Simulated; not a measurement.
# BaLiF3 (Pm-3m): the host for defect calculations, part 3 of 3

Aim: the runs on the perfect crystal BaLiF3 (Pm-3m) that a defect calculation needs first.

Plane-wave PAW DFT, PBEsol; relaxation of the host's cell and atoms; PAW set soft_1 (the session's first sound run).

So far. Step 3 (Dielectric tensors of the host): The electronic dielectric tensor is isotropic, 2.69. The static dielectric tensor is isotropic, 15.74. The relaxed cell has a = 3.959 Å (conventional setting).

## (6) Host on a dense mesh

This step: plane-wave PAW DFT, PBEsol; single point of the defect-free host, a test of the k-point sampling; PAW set soft_1.

System of this step: BaLiF3 (Pm-3m). Symmetry: Pm-3m, No. 221, cubic system. The conventional cell has a = 3.959 Å, b = 3.959 Å, c = 3.959 Å, α = 90.00°, β = 90.00°, γ = 90.00°. Nearest to Ba lie 12 F at 2.80 Å. Nearest to Li lie 6 F at 1.98 Å. Nearest to F lie 2 Li at 1.98 Å and 4 Ba at 2.80 Å. Farther neighbours and most contacts between anions are not listed.

The input, dense/input.yaml:

```yaml
crystal:
  lattice:
    - [3.95853372, 0.0, 0.0]
    - [0.0, 3.95853372, 0.0]
    - [0.0, 0.0, 3.95853372]
  atoms:
    - { symbol: Ba, position: [0.0, 0.0, 0.0] }
    - { symbol: Li, position: [0.5, 0.5, 0.5] }
    - { symbol: F, position: [0.0, 0.5, 0.5] }
    - { symbol: F, position: [0.5, 0.5, 0.0] }
    - { symbol: F, position: [0.5, 0.0, 0.5] }
basis:
  ecutwfc: 420
  xc_grid: 2
hamiltonian:
  xc: pbesol
  pseudopotentials: { kind: paw, paw: { folder: soft_1 }, xc_functional: pbe }
kpoints:
  mp_grid: { grid: [7, 7, 7] }
scf:
  occupations: { method: fermi_dirac, width: 0.01 }
  max_iter: 100
  lower_state_search: "off"
checkpoint:
  write: "../dense.run"
  compress: false
  write_wavefunctions: false
  write_every: 100000
```

Launch:

```bash
dft run input.yaml --threads 4 --pin off --max-ram 17899MiB --backend cpu --events-out ev --progress --plain --runs-dir out
```

Numbers of over 12 decimals in the logs are rounded to 6 here.

Log:

```text
[...]
Crystal: 5 atoms, lattice volume = 62.030 Å³
Basis set: ecut = 420 eV, 1213 PW (Γ), exchange–correlation on 54×54×54 points (8 copies of the dense FFT grid, shifted against one another)
Bands: 22, of which v1, the nominal top of the filled ones, is band 17 counted from 1 (16 counted from 0)
Symmetry: 48 space group operations
[...]
k-points: 20 of 343
[...]
SCF iter   1: F=—  HF=-8479.276946 eV  |F-HF|=—  |Δ(HF+E_count)|=         —  Δρ=1.40e-1  dr2=1.08e1  ethr=3.10e-3  ⟨swp⟩=9.9  Hψ=3027  notcnv=0
[...]
SCF iter   8: F=-8476.327129 eV  HF=-8476.327129 eV  |F-HF|=7.66e-10  |Δ(HF+E_count)|=   1.39e-7  Δρ=4.05e-6  dr2=6.96e-9  ethr=2.94e-10  ⟨swp⟩=3.0  Hψ=959  notcnv=0
SCF 1 converged in 8 iterations: F = -8476.327129 eV  dr2 = 6.96e-9
[...]
SCF converged after 8 iterations
Free energy (F): -8476.327129 eV
[...]
Internal energy: -8476.327129 eV  (E = F + TS)
E sigma→0 (E₀):  -8476.327129 eV
Fermi energy:    8.361267 eV
[...]
```

Wall time 0.49 s (4 threads of Intel Xeon Platinum 8559C (Emerald Rapids), shared host); peak memory 0.39 GiB.

## (7) Defect free supercell at the zone centre

The supercell is run at the zone centre, to see how far that sampling misses the dense mesh.

System of this step: BaLiF3 (Pm-3m). The structure is cubic, space group Pm-3m (No. 221). The conventional cell has a = 3.959 Å, b = 3.959 Å, c = 3.959 Å, α = 90.00°, β = 90.00°, γ = 90.00°. Nearest to Ba lie 12 F at 2.80 Å. Li has 6 F at 1.98 Å nearest. Nearest to F lie 2 Li at 1.98 Å and 4 Ba at 2.80 Å. Farther neighbours and most contacts between anions are not listed.

The input, pristine.sampling_gamma/input.yaml:

```yaml
crystal:
  lattice:
    - [7.9170674401, 0.0, 0.0]
    - [0.0, 7.9170674401, 0.0]
    - [0.0, 0.0, 7.9170674401]
  atoms:
    - { symbol: Ba, position: [0.0, 0.0, 0.0] }
    - { symbol: Li, position: [0.25, 0.25, 0.25] }
    - { symbol: F, position: [0.0, 0.25, 0.25] }
    - { symbol: F, position: [0.25, 0.25, 0.0] }
    - { symbol: F, position: [0.25, 0.0, 0.25] }
    - { symbol: Ba, position: [0.0, 0.0, 0.5] }
    - { symbol: Li, position: [0.25, 0.25, 0.75] }
    - { symbol: F, position: [0.0, 0.25, 0.75] }
    - { symbol: F, position: [0.25, 0.25, 0.5] }
    - { symbol: F, position: [0.25, 0.0, 0.75] }
    - { symbol: Ba, position: [0.0, 0.5, 0.0] }
    - { symbol: Li, position: [0.25, 0.75, 0.25] }
    - { symbol: F, position: [0.0, 0.75, 0.25] }
    - { symbol: F, position: [0.25, 0.75, 0.0] }
    - { symbol: F, position: [0.25, 0.5, 0.25] }
    - { symbol: Ba, position: [0.0, 0.5, 0.5] }
    - { symbol: Li, position: [0.25, 0.75, 0.75] }
    - { symbol: F, position: [0.0, 0.75, 0.75] }
    - { symbol: F, position: [0.25, 0.75, 0.5] }
    - { symbol: F, position: [0.25, 0.5, 0.75] }
    - { symbol: Ba, position: [0.5, 0.0, 0.0] }
    - { symbol: Li, position: [0.75, 0.25, 0.25] }
    - { symbol: F, position: [0.5, 0.25, 0.25] }
    - { symbol: F, position: [0.75, 0.25, 0.0] }
    - { symbol: F, position: [0.75, 0.0, 0.25] }
    - { symbol: Ba, position: [0.5, 0.0, 0.5] }
    - { symbol: Li, position: [0.75, 0.25, 0.75] }
    - { symbol: F, position: [0.5, 0.25, 0.75] }
    - { symbol: F, position: [0.75, 0.25, 0.5] }
    - { symbol: F, position: [0.75, 0.0, 0.75] }
    - { symbol: Ba, position: [0.5, 0.5, 0.0] }
    - { symbol: Li, position: [0.75, 0.75, 0.25] }
    - { symbol: F, position: [0.5, 0.75, 0.25] }
    - { symbol: F, position: [0.75, 0.75, 0.0] }
    - { symbol: F, position: [0.75, 0.5, 0.25] }
    - { symbol: Ba, position: [0.5, 0.5, 0.5] }
    - { symbol: Li, position: [0.75, 0.75, 0.75] }
    - { symbol: F, position: [0.5, 0.75, 0.75] }
    - { symbol: F, position: [0.75, 0.75, 0.5] }
    - { symbol: F, position: [0.75, 0.5, 0.75] }
basis:
  ecutwfc: 420
  xc_grid: 2
hamiltonian:
  xc: pbesol
  pseudopotentials: { kind: paw, paw: { folder: soft_1 }, xc_functional: pbe }
kpoints:
  mp_grid: { grid: [1, 1, 1] }
scf:
  occupations: { method: fermi_dirac, width: 0.01 }
  max_iter: 100
  lower_state_search: "off"
checkpoint:
  write: "../pristine.sampling_gamma.run"
  compress: false
  write_wavefunctions: false
  write_every: 100000
```

Log:

```text
[...]
Crystal: 40 atoms, lattice volume = 496.241 Å³
Basis set: ecut = 420 eV, 9771 PW (Γ), exchange–correlation on 108×108×108 points (8 copies of the dense FFT grid, shifted against one another)
Bands: 176, of which v1, the nominal top of the filled ones, is band 136 counted from 1 (135 counted from 0)
Symmetry: 384 space group operations
[...]
k-points: 1
[...]
SCF iter   1: F=—  HF=-67833.139143 eV  |F-HF|=—  |Δ(HF+E_count)|=         —  Δρ=1.37e-1  dr2=8.30e1  ethr=3.10e-3  ⟨swp⟩=6.0  Hψ=750  notcnv=0  defer=17
[...]
SCF iter   8: F=-67810.227410 eV  HF=-67810.227410 eV  |F-HF|=3.07e-8  |Δ(HF+E_count)|=   1.16e-6  Δρ=4.70e-6  dr2=8.12e-8  ethr=3.68e-11  ⟨swp⟩=2.0  Hψ=496  notcnv=0
SCF 1 converged in 8 iterations: F = -67810.227410 eV  dr2 = 8.12e-8
[...]
SCF converged after 8 iterations
Free energy (F): -67810.227410 eV
[...]
Internal energy: -67810.227410 eV  (E = F + TS)
E sigma→0 (E₀):  -67810.227410 eV
Fermi energy:    8.365270 eV
[...]
```

The job ended after 1.1 s (4 threads; peak memory 0.65 GiB; 3.5 s of CPU time).

## (8) Outcome

```json
{"primitive cell vectors, lengths": "3.959, 3.959, 3.959 Å", "electronic dielectric constant": "2.69", "static dielectric constant": "15.74", "gap on the k-mesh of the response run (PBEsol)": "6.62 eV", "supercell relaxed in its symmetry less the displaced and relaxed one": "-0.001 eV", "energy an atom at the zone centre alone less that on the dense mesh": "0.010 eV"}
```

What this shows: Step 5: The energy fell by 0.294 eV from the randomly displaced start; against the sites as typed, F40 ends farthest off, by 0.01 Å, once the mean shift is taken out. The displaced cell ends within 0.01 eV of the symmetric one relaxed in its symmetry, so no lower structure shows in this supercell. The k-mesh can miss the band edges, so this gap is an upper bound at this level. All at zero temperature.

[Logs are printed without paths, hosts, clocks, repeated set-up lines and the standing remarks that a program may print on its own settings, such as how far it seeks lower states.]

[Hosts, paths, dates, database ids (printed as entryN), source tags and the programs' standing remarks are cut or masked in the printed files.]

[Runs of the host that timed out are not shown.]

[For some hosts the program warned that the k-mesh of the response run may be too coarse for force constants and the static dielectric constant; such warnings are not always shown.]
